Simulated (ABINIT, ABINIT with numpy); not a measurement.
# KBr: electron–phonon self-energy of the band edges in ABINIT, part 2 of 3

Wanted: Fan–Migdal and Debye–Waller terms at the band edges of KBr, and their convergence with the wavevector mesh.

ABINIT 10.8.3; DFT LDA, scalar-relativistic, plane waves, PseudoDojo norm-conserving pseudopotentials.

So far. Step 4 (Phonons and first-order potentials): The ε∞ is isotropic, 2.80. Step 7 (Self-energy, k-mesh 8×8×8, fine mesh 8×8×8): On the mass shell the zero-point shift moves by +146 meV from the mesh before. The relaxed cell has a = 6.371 Å (conventional setting).

### Step 8. The electron–phonon self-energy, k-mesh 16×16×16, fine mesh 16×16×16

A denser mesh for the sum, with the potentials interpolated from the coarse one.

eph_q16.abi

```
# electron-phonon self-energy
optdriver 7
eph_task 4
getddb_filepath "merged_DDB"
getdvdb_filepath "merged_DVDB"
getwfk_filepath "nscf16_18o_WFK"
getpot_filepath "gso_POT"
ddb_ngqpt 4 4 4
eph_ngqpt_fine 16 16 16
eph_stern 1
eph_intmeth 1
zcut 0.01 eV
tmesh 0.0 100.0 9
gw_qprange 0
symsigma 1
eph_frohl_ntheta 12
nfreqsp 241
freqspmax 2.4 eV
prtphdos 0
mixprec 1
boxcutmin 1.1
tolwfr 1.0d-14

# basis, mesh and filling
ecut 36.0
ngkpt 16 16 16
nshiftk 1
shiftk 0.0 0.0 0.0
istwfk *1
occopt 1
nband 18
nstep 100
diemac 9.0
prtebands 0
prtgsr 0

# cell and atoms
acell 8.51303293 8.51303293 8.51303293
rprim 
    -0.7071067812 0.0 0.7071067812
    0.0 0.7071067812 0.7071067812
    -0.7071067812 0.7071067812 0.0
ntypat 2
znucl 19 35
natom 2
typat 1 2
xred 
    0.0 0.0 0.0
    0.5 0.5 0.5
pp_dirpath "./pseudo"
pseudos "K.upf, Br.upf"
```

Started as:

```sh
OMP_NUM_THREADS=1 mpirun -n 4 abinit eph_q16.abi > eph_q16.log
```

Numbers of over 12 decimals in the logs are rounded to 6 here.

The log of the run:

```text
- input  file    -> eph_q16.abi
- output file    -> eph_q16.abo
- root for input  files -> eph_q16i
- root for output files -> eph_q16o

 Symmetries : space group Fm -3 m (#225); Bravais cF (face-center cubic)
================================================================================
 Values of the parameters that define the memory need of the present run
     intxc =       0    ionmov =       0      iscf =       7    lmnmax =       6
     lnmax =       6     mgfft =      27  mpssoang =       3    mqgrid =    3001
[...]
tolwfr      1.00000000E-14
            tmesh      0.00000000E+00  1.00000000E+02  9.00000000E+00
            typat      1  2
           xangst      0.0000000000E+00  0.0000000000E+00  0.0000000000E+00
[...]
xcart      0.0000000000E+00  0.0000000000E+00  0.0000000000E+00
                      -6.0196233134E+00  6.0196233134E+00  6.0196233134E+00
             xred      0.0000000000E+00  0.0000000000E+00  0.0000000000E+00
                       5.0000000000E-01  5.0000000000E-01  5.0000000000E-01
             zcut      3.67493222E-04 Hartree
            znucl       19.00000   35.00000

================================================================================
```

Elapsed: 30 s, on 4 MPI ranks of Arm Neoverse V2, shared host; peak memory 0.2 GiB; 2 min of CPU time.

Bands 1 to 8 are filled; E_QP and Z are left blank where the level sits near a pole and the linearised equation fails. Self energy, by row:

| T (K) | k1 | k2 | k3 | band | E_KS (eV) | E_QP (eV) | E_QP - E_KS (eV) | Re Sigma(E_KS) (eV) | Im Sigma(E_KS) (eV) | Z | Fan-Migdal (eV) | Debye-Waller (eV) |
| --- | --- | --- | --- | --- | --- | --- | --- | --- | --- | --- | --- | --- |
| 0 | 0 | 0 | 0 | 6 | 0.46 | 0.524 | 0.064 | 0.116 | -0.009 | 0.553 | -0.275 | 0.391 |
| 0 | 0 | 0 | 0 | 7 | 0.46 | 0.524 | 0.064 | 0.116 | -0.009 | 0.553 | -0.275 | 0.391 |
| 0 | 0 | 0 | 0 | 8 | 0.46 | 0.524 | 0.064 | 0.116 | -0.009 | 0.553 | -0.275 | 0.391 |
| 0 | 0 | 0 | 0 | 9 | 4.783 | 4.719 | -0.064 | -0.068 | -0.001 | 0.935 | -0.367 | 0.299 |
| 300 | 0 | 0 | 0 | 6 | 0.46 | - | - | 0.258 | -0.091 | - | -2.767 | 3.025 |
| 300 | 0 | 0 | 0 | 7 | 0.46 | - | - | 0.258 | -0.091 | - | -2.767 | 3.025 |
| 300 | 0 | 0 | 0 | 8 | 0.46 | - | - | 0.258 | -0.091 | - | -2.767 | 3.025 |
| 300 | 0 | 0 | 0 | 9 | 4.783 | 4.67 | -0.112 | -0.141 | -0.003 | 0.797 | -2.174 | 2.033 |
| 600 | 0 | 0 | 0 | 6 | 0.46 | - | - | 0.452 | -0.213 | - | -5.565 | 6.017 |
| 600 | 0 | 0 | 0 | 7 | 0.46 | - | - | 0.452 | -0.213 | - | -5.565 | 6.017 |
| 600 | 0 | 0 | 0 | 8 | 0.46 | - | - | 0.452 | -0.213 | - | -5.565 | 6.017 |
| 600 | 0 | 0 | 0 | 9 | 4.783 | 4.626 | -0.156 | -0.236 | -0.005 | 0.66 | -4.273 | 4.037 |

Non-adiabatic Allen-Heine-Cardona theory, fixed cell. Table of shift of the fundamental gap, on the mass shell by temperature:

| temperature (K) | shift of the fundamental gap, on the mass shell (meV) |
| --- | --- |
| 0 | -184 |
| 100 | -221 |
| 200 | -305 |
| 300 | -399 |
| 400 | -495 |
| 500 | -591 |
| 600 | -688 |
| 700 | -786 |
| 800 | -885 |

On the mass shell the zero-point shift moves by +55 meV from the mesh before.

### Step 9. Bands for the sum, k-mesh 24×24×24

The geometry of step 5 again, with the k-mesh changed.

nscf24_18.abi

```
# bands on the mesh of the sum
iscf -2
getden_filepath "gso_DEN"
tolwfr 1.0d-16
nbdbuf 4
prtwf 1

# basis, mesh and filling
ecut 36.0
ngkpt 24 24 24
nshiftk 1
shiftk 0.0 0.0 0.0
istwfk *1
occopt 1
nband 22
nstep 100
diemac 9.0
prtebands 0
prtgsr 0

# cell and atoms
acell 8.51303293 8.51303293 8.51303293
rprim 
    -0.7071067812 0.0 0.7071067812
    0.0 0.7071067812 0.7071067812
    -0.7071067812 0.7071067812 0.0
ntypat 2
znucl 19 35
natom 2
typat 1 2
xred 
    0.0 0.0 0.0
    0.5 0.5 0.5
pp_dirpath "./pseudo"
pseudos "K.upf, Br.upf"
```

The mesh is denser.

Started as:

```sh
OMP_NUM_THREADS=1 mpirun -n 4 abinit nscf24_18.abi > nscf24_18.log
```

The log of the run:

```text
- input  file    -> nscf24_18.abi
- output file    -> nscf24_18.abo
- root for input  files -> nscf24_18i
- root for output files -> nscf24_18o

 Symmetries : space group Fm -3 m (#225); Bravais cF (face-center cubic)
================================================================================
 Values of the parameters that define the memory need of the present run
     intxc =       0    ionmov =       0      iscf =      -2    lmnmax =       6
     lnmax =       6     mgfft =      48  mpssoang =       3    mqgrid =    3001
[...]
[...]
                       outvars : Printing only first  50 k-points.
           xangst      0.0000000000E+00  0.0000000000E+00  0.0000000000E+00
[...]
xcart      0.0000000000E+00  0.0000000000E+00  0.0000000000E+00
                      -6.0196233134E+00  6.0196233134E+00  6.0196233134E+00
             xred      0.0000000000E+00  0.0000000000E+00  0.0000000000E+00
                       5.0000000000E-01  5.0000000000E-01  5.0000000000E-01
            znucl       19.00000   35.00000

================================================================================
```

Run time: 4 min. Hardware: 4 MPI ranks; peak memory 0.24 GiB.

### Step 10. Self-energy, k-mesh 24×24×24, fine mesh 24×24×24

A denser mesh for the sum, with the potentials interpolated from the coarse one.

eph_q24.abi, as its differences from eph_q16.abi of step 8:

```diff
@@ -5,6 +5,6 @@
 getdvdb_filepath "merged_DVDB"
-getwfk_filepath "nscf16_18o_WFK"
+getwfk_filepath "nscf24_18o_WFK"
 getpot_filepath "gso_POT"
 ddb_ngqpt 4 4 4
-eph_ngqpt_fine 16 16 16
+eph_ngqpt_fine 24 24 24
 eph_stern 1
@@ -25,3 +25,3 @@
 ecut 36.0
-ngkpt 16 16 16
+ngkpt 24 24 24
 nshiftk 1
```

Started as:

```sh
OMP_NUM_THREADS=1 mpirun -n 4 abinit eph_q24.abi > eph_q24.log
```

The log of the run:

```text
- input  file    -> eph_q24.abi
- output file    -> eph_q24.abo
- root for input  files -> eph_q24i
- root for output files -> eph_q24o

 Symmetries : space group Fm -3 m (#225); Bravais cF (face-center cubic)
================================================================================
 Values of the parameters that define the memory need of the present run
     intxc =       0    ionmov =       0      iscf =       7    lmnmax =       6
     lnmax =       6     mgfft =      27  mpssoang =       3    mqgrid =    3001
[...]
tolwfr      1.00000000E-14
            tmesh      0.00000000E+00  1.00000000E+02  9.00000000E+00
            typat      1  2
           xangst      0.0000000000E+00  0.0000000000E+00  0.0000000000E+00
[...]
xcart      0.0000000000E+00  0.0000000000E+00  0.0000000000E+00
                      -6.0196233134E+00  6.0196233134E+00  6.0196233134E+00
             xred      0.0000000000E+00  0.0000000000E+00  0.0000000000E+00
                       5.0000000000E-01  5.0000000000E-01  5.0000000000E-01
             zcut      3.67493222E-04 Hartree
            znucl       19.00000   35.00000

================================================================================
```

Run time: 84 s. Hardware: 4 MPI ranks; peak memory 0.37 GiB; 5.6 min of CPU time.

Bands 1 to 8 are filled; E_QP and Z are left blank where the level sits near a pole and the linearised equation fails. Self energy, by row:

| T (K) | k1 | k2 | k3 | band | E_KS (eV) | E_QP (eV) | E_QP - E_KS (eV) | Re Sigma(E_KS) (eV) | Im Sigma(E_KS) (eV) | Z | Fan-Migdal (eV) | Debye-Waller (eV) |
| --- | --- | --- | --- | --- | --- | --- | --- | --- | --- | --- | --- | --- |
| 0 | 0 | 0 | 0 | 6 | 0.46 | - | - | 0.113 | -0.013 | - | -0.279 | 0.392 |
| 0 | 0 | 0 | 0 | 7 | 0.46 | - | - | 0.113 | -0.013 | - | -0.279 | 0.392 |
| 0 | 0 | 0 | 0 | 8 | 0.46 | - | - | 0.113 | -0.013 | - | -0.279 | 0.392 |
| 0 | 0 | 0 | 0 | 9 | 4.783 | 4.731 | -0.052 | -0.06 | -0.002 | 0.864 | -0.359 | 0.299 |
| 300 | 0 | 0 | 0 | 6 | 0.46 | - | - | 0.274 | -0.091 | - | -2.798 | 3.073 |
| 300 | 0 | 0 | 0 | 7 | 0.46 | - | - | 0.274 | -0.091 | - | -2.798 | 3.073 |
| 300 | 0 | 0 | 0 | 8 | 0.46 | - | - | 0.274 | -0.091 | - | -2.798 | 3.073 |
| 300 | 0 | 0 | 0 | 9 | 4.783 | 4.696 | -0.087 | -0.148 | -0.008 | 0.583 | -2.214 | 2.065 |
| 600 | 0 | 0 | 0 | 6 | 0.46 | - | - | 0.499 | -0.209 | - | -5.614 | 6.113 |
| 600 | 0 | 0 | 0 | 7 | 0.46 | - | - | 0.499 | -0.209 | - | -5.614 | 6.113 |
| 600 | 0 | 0 | 0 | 8 | 0.46 | - | - | 0.499 | -0.209 | - | -5.614 | 6.113 |
| 600 | 0 | 0 | 0 | 9 | 4.783 | - | - | -0.268 | -0.017 | - | -4.368 | 4.101 |

Non-adiabatic Allen-Heine-Cardona theory, fixed cell. Shift of the fundamental gap, on the mass shell against temperature:

| temperature (K) | shift of the fundamental gap, on the mass shell (meV) |
| --- | --- |
| 0 | -173 |
| 100 | -213 |
| 200 | -312 |
| 300 | -422 |
| 400 | -536 |
| 500 | -651 |
| 600 | -767 |
| 700 | -883 |
| 800 | -999 |

On the mass shell the zero-point shift moves by +11 meV from the mesh before.

### Step 11. Self-energy on 24×24×24, no Fröhlich term, k-mesh 24×24×24, fine mesh 24×24×24

eph_q24-nofrohl.abi, as its differences from eph_q24.abi of step 10:

```diff
@@ -15,3 +15,3 @@
 symsigma 1
-eph_frohl_ntheta 12
+eph_frohl_ntheta 0
 nfreqsp 241
```

Started as:

```sh
OMP_NUM_THREADS=1 mpirun -n 4 abinit eph_q24-nofrohl.abi > eph_q24-nofrohl.log
```

The log of the run:

```text
- input  file    -> eph_q24-nofrohl.abi
- output file    -> eph_q24-nofrohl.abo
- root for input  files -> eph_q24-nofrohli
- root for output files -> eph_q24-nofrohlo

 Symmetries : space group Fm -3 m (#225); Bravais cF (face-center cubic)
================================================================================
 Values of the parameters that define the memory need of the present run
     intxc =       0    ionmov =       0      iscf =       7    lmnmax =       6
     lnmax =       6     mgfft =      27  mpssoang =       3    mqgrid =    3001
[...]
tolwfr      1.00000000E-14
            tmesh      0.00000000E+00  1.00000000E+02  9.00000000E+00
            typat      1  2
           xangst      0.0000000000E+00  0.0000000000E+00  0.0000000000E+00
[...]
xcart      0.0000000000E+00  0.0000000000E+00  0.0000000000E+00
                      -6.0196233134E+00  6.0196233134E+00  6.0196233134E+00
             xred      0.0000000000E+00  0.0000000000E+00  0.0000000000E+00
                       5.0000000000E-01  5.0000000000E-01  5.0000000000E-01
             zcut      3.67493222E-04 Hartree
            znucl       19.00000   35.00000

================================================================================
```

Run time: 83 s. Hardware: 4 MPI ranks; peak memory 0.37 GiB.

Numbers from this step:

* zero-point shift, linearised: -67 meV
* zero-point shift on the mass shell: -115 meV
* valence shift: 84 meV, on the mass shell, 0 K
* conduction shift: -31 meV, on the mass shell, 0 K
* gap shift at 300 K: -365 meV

Bands 1 to 8 are filled; E_QP and Z are left blank where the level sits near a pole and the linearised equation fails. Self energy, by row:

| T (K) | k1 | k2 | k3 | band | E_KS (eV) | E_QP (eV) | E_QP - E_KS (eV) | Re Sigma(E_KS) (eV) | Im Sigma(E_KS) (eV) | Z | Fan-Migdal (eV) | Debye-Waller (eV) |
| --- | --- | --- | --- | --- | --- | --- | --- | --- | --- | --- | --- | --- |
| 0 | 0 | 0 | 0 | 6 | 0.46 | - | - | 0.084 | -0.013 | - | -0.308 | 0.392 |
| 0 | 0 | 0 | 0 | 7 | 0.46 | - | - | 0.084 | -0.013 | - | -0.308 | 0.392 |
| 0 | 0 | 0 | 0 | 8 | 0.46 | - | - | 0.084 | -0.013 | - | -0.308 | 0.392 |
| 0 | 0 | 0 | 0 | 9 | 4.783 | 4.756 | -0.027 | -0.031 | -0.002 | 0.864 | -0.33 | 0.299 |
| 300 | 0 | 0 | 0 | 6 | 0.46 | - | - | 0.245 | -0.091 | - | -2.827 | 3.073 |
| 300 | 0 | 0 | 0 | 7 | 0.46 | - | - | 0.245 | -0.091 | - | -2.827 | 3.073 |
| 300 | 0 | 0 | 0 | 8 | 0.46 | - | - | 0.245 | -0.091 | - | -2.827 | 3.073 |
| 300 | 0 | 0 | 0 | 9 | 4.783 | 4.713 | -0.07 | -0.12 | -0.008 | 0.583 | -2.185 | 2.065 |
| 600 | 0 | 0 | 0 | 6 | 0.46 | - | - | 0.47 | -0.209 | - | -5.642 | 6.113 |
| 600 | 0 | 0 | 0 | 7 | 0.46 | - | - | 0.47 | -0.209 | - | -5.642 | 6.113 |
| 600 | 0 | 0 | 0 | 8 | 0.46 | - | - | 0.47 | -0.209 | - | -5.642 | 6.113 |
| 600 | 0 | 0 | 0 | 9 | 4.783 | - | - | -0.239 | -0.017 | - | -4.34 | 4.101 |

Non-adiabatic Allen-Heine-Cardona theory, fixed cell. Table of shift of the fundamental gap, on the mass shell by temperature:

| temperature (K) | shift of the fundamental gap, on the mass shell (meV) |
| --- | --- |
| 0 | -115 |
| 100 | -156 |
| 200 | -256 |
| 300 | -365 |
| 400 | -479 |
| 500 | -594 |
| 600 | -709 |
| 700 | -825 |
| 800 | -941 |

This run: without the analytic Froehlich term at the zone centre.

Side by side:

| quantity | this run | reference run on the same mesh | difference |
| --- | --- | --- | --- |
| zero-point shift on the mass shell (meV) | -115 | -173 | 58 |
| valence shift (meV, on the mass shell, 0 K) | 84 | 113 | -29 |
| conduction shift (meV, on the mass shell, 0 K) | -31 | -60 | 29 |
| gap shift at 300 K (meV) | -365 | -422 | 57 |

One result that differs is the conduction shift, -31 meV, on the mass shell, 0 K against -60 meV, on the mass shell, 0 K.

### Step 12. Convergence with the mesh

This step: DFT LDA, scalar-relativistic, plane waves, PseudoDojo norm-conserving pseudopotentials (ABINIT with numpy post-processing).

Hardware: a CPU of Arm Neoverse V2, shared host.

Fundamental gap on each mesh; potentials interpolated from the coarse mesh. Series, by row:

| mesh of the sum | Kohn-Sham gap (eV) | zero-point shift, linearised quasiparticle equation (meV) | zero-point shift on the mass shell (meV) | the same without the Froehlich term at the zone centre (meV) | shift at 300 K on the mass shell (meV) | CPU time with the phonons (s) |
| --- | --- | --- | --- | --- | --- | --- |
| 4x4x4 | 4.323 | -365 | -385 | -42 | -518 | 1851 |
| 8x8x8 | 4.323 | -204 | -239 | -67 | -430 | 1924 |
| 16x16x16 | 4.323 | -128 | -184 | -98 | -399 | 2271 |
| 24x24x24 | 4.323 | -106 | -173 | -115 | -422 | 3098 |

### Step 13. Self-energy on 4×4×4, broadening 1 meV, zcut 0.001 eV

This step: DFT LDA, scalar-relativistic, plane waves, PseudoDojo norm-conserving pseudopotentials (ABINIT 10.8.3).

eph_q4-zcut1.abi, as its differences from eph_q24-nofrohl.abi of step 11:

```diff
@@ -5,9 +5,9 @@
 getdvdb_filepath "merged_DVDB"
-getwfk_filepath "nscf24_18o_WFK"
+getwfk_filepath "nscf4_18o_WFK"
 getpot_filepath "gso_POT"
 ddb_ngqpt 4 4 4
-eph_ngqpt_fine 24 24 24
+eph_ngqpt_fine 4 4 4
 eph_stern 1
 eph_intmeth 1
-zcut 0.01 eV
+zcut 0.001 eV
 tmesh 0.0 100.0 9
@@ -15,3 +15,3 @@
 symsigma 1
-eph_frohl_ntheta 0
+eph_frohl_ntheta 12
 nfreqsp 241
@@ -25,3 +25,3 @@
 ecut 36.0
-ngkpt 24 24 24
+ngkpt 4 4 4
 nshiftk 1
```

Started as:

```sh
OMP_NUM_THREADS=1 mpirun -n 4 abinit eph_q4-zcut1.abi > eph_q4-zcut1.log
```

The log of the run:

```text
- input  file    -> eph_q4-zcut1.abi
- output file    -> eph_q4-zcut1.abo
- root for input  files -> eph_q4-zcut1i
- root for output files -> eph_q4-zcut1o

 Symmetries : space group Fm -3 m (#225); Bravais cF (face-center cubic)
================================================================================
 Values of the parameters that define the memory need of the present run
     intxc =       0    ionmov =       0      iscf =       7    lmnmax =       6
     lnmax =       6     mgfft =      27  mpssoang =       3    mqgrid =    3001
[...]
tolwfr      1.00000000E-14
            tmesh      0.00000000E+00  1.00000000E+02  9.00000000E+00
            typat      1  2
           xangst      0.0000000000E+00  0.0000000000E+00  0.0000000000E+00
[...]
xcart      0.0000000000E+00  0.0000000000E+00  0.0000000000E+00
                      -6.0196233134E+00  6.0196233134E+00  6.0196233134E+00
             xred      0.0000000000E+00  0.0000000000E+00  0.0000000000E+00
                       5.0000000000E-01  5.0000000000E-01  5.0000000000E-01
             zcut      3.67493222E-05 Hartree
            znucl       19.00000   35.00000

================================================================================
```

Run time: 3.7 s. Hardware: 4 MPI ranks; peak memory 0.09 GiB.

Numbers from this step:

```yaml
zero_point_shift_linearised: -365 meV
zero_point_shift_on_the_mass_shell: -385 meV
valence_shift: 201 meV, on the mass shell, 0 K
conduction_shift: -184 meV, on the mass shell, 0 K
z_of_the_valence_top: 0.902
z_of_the_conduction_bottom: 0.991
gap_shift_at_300_k: -518 meV
```

Bands 1 to 8 are filled. Self energy, by row:

| T (K) | k1 | k2 | k3 | band | E_KS (eV) | E_QP (eV) | E_QP - E_KS (eV) | Re Sigma(E_KS) (eV) | Im Sigma(E_KS) (eV) | Z | Fan-Migdal (eV) | Debye-Waller (eV) |
| --- | --- | --- | --- | --- | --- | --- | --- | --- | --- | --- | --- | --- |
| 0 | 0 | 0 | 0 | 6 | 0.46 | 0.642 | 0.182 | 0.201 | 0 | 0.902 | -0.176 | 0.377 |
| 0 | 0 | 0 | 0 | 7 | 0.46 | 0.642 | 0.182 | 0.201 | 0 | 0.902 | -0.176 | 0.377 |
| 0 | 0 | 0 | 0 | 8 | 0.46 | 0.642 | 0.182 | 0.201 | 0 | 0.902 | -0.176 | 0.377 |
| 0 | 0 | 0 | 0 | 9 | 4.783 | 4.6 | -0.183 | -0.184 | 0 | 0.991 | -0.474 | 0.289 |
| 300 | 0 | 0 | 0 | 6 | 0.46 | 0.663 | 0.203 | 0.285 | 0 | 0.71 | -2.364 | 2.649 |
| 300 | 0 | 0 | 0 | 7 | 0.46 | 0.663 | 0.203 | 0.285 | 0 | 0.71 | -2.364 | 2.649 |
| 300 | 0 | 0 | 0 | 8 | 0.46 | 0.663 | 0.203 | 0.285 | 0 | 0.71 | -2.364 | 2.649 |
| 300 | 0 | 0 | 0 | 9 | 4.783 | 4.561 | -0.222 | -0.233 | 0 | 0.954 | -2.017 | 1.784 |
| 600 | 0 | 0 | 0 | 6 | 0.46 | 0.678 | 0.218 | 0.396 | -0.001 | 0.552 | -4.871 | 5.267 |
| 600 | 0 | 0 | 0 | 7 | 0.46 | 0.678 | 0.218 | 0.396 | -0.001 | 0.552 | -4.871 | 5.267 |
| 600 | 0 | 0 | 0 | 8 | 0.46 | 0.678 | 0.218 | 0.396 | -0.001 | 0.552 | -4.871 | 5.267 |
| 600 | 0 | 0 | 0 | 9 | 4.783 | 4.516 | -0.267 | -0.292 | 0 | 0.913 | -3.83 | 3.538 |

Non-adiabatic Allen-Heine-Cardona theory, fixed cell. The shift of the fundamental gap, on the mass shell by temperature:

| temperature (K) | shift of the fundamental gap, on the mass shell (meV) |
| --- | --- |
| 0 | -385 |
| 100 | -412 |
| 200 | -462 |
| 300 | -518 |
| 400 | -574 |
| 500 | -631 |
| 600 | -688 |
| 700 | -745 |
| 800 | -802 |

This run: changed: zcut 0.001 eV.

[end of part 2 of 3]

[Launcher and loader lines and one remark on files are left out of these logs.]

[Logs are printed without paths, hosts, clocks, repeated set-up lines and the standing remarks that a program may print on its own settings, such as how far it seeks lower states.]

[Hosts, paths, dates, database ids (printed as entryN), source tags and the programs' standing remarks are cut or masked in the printed files.]
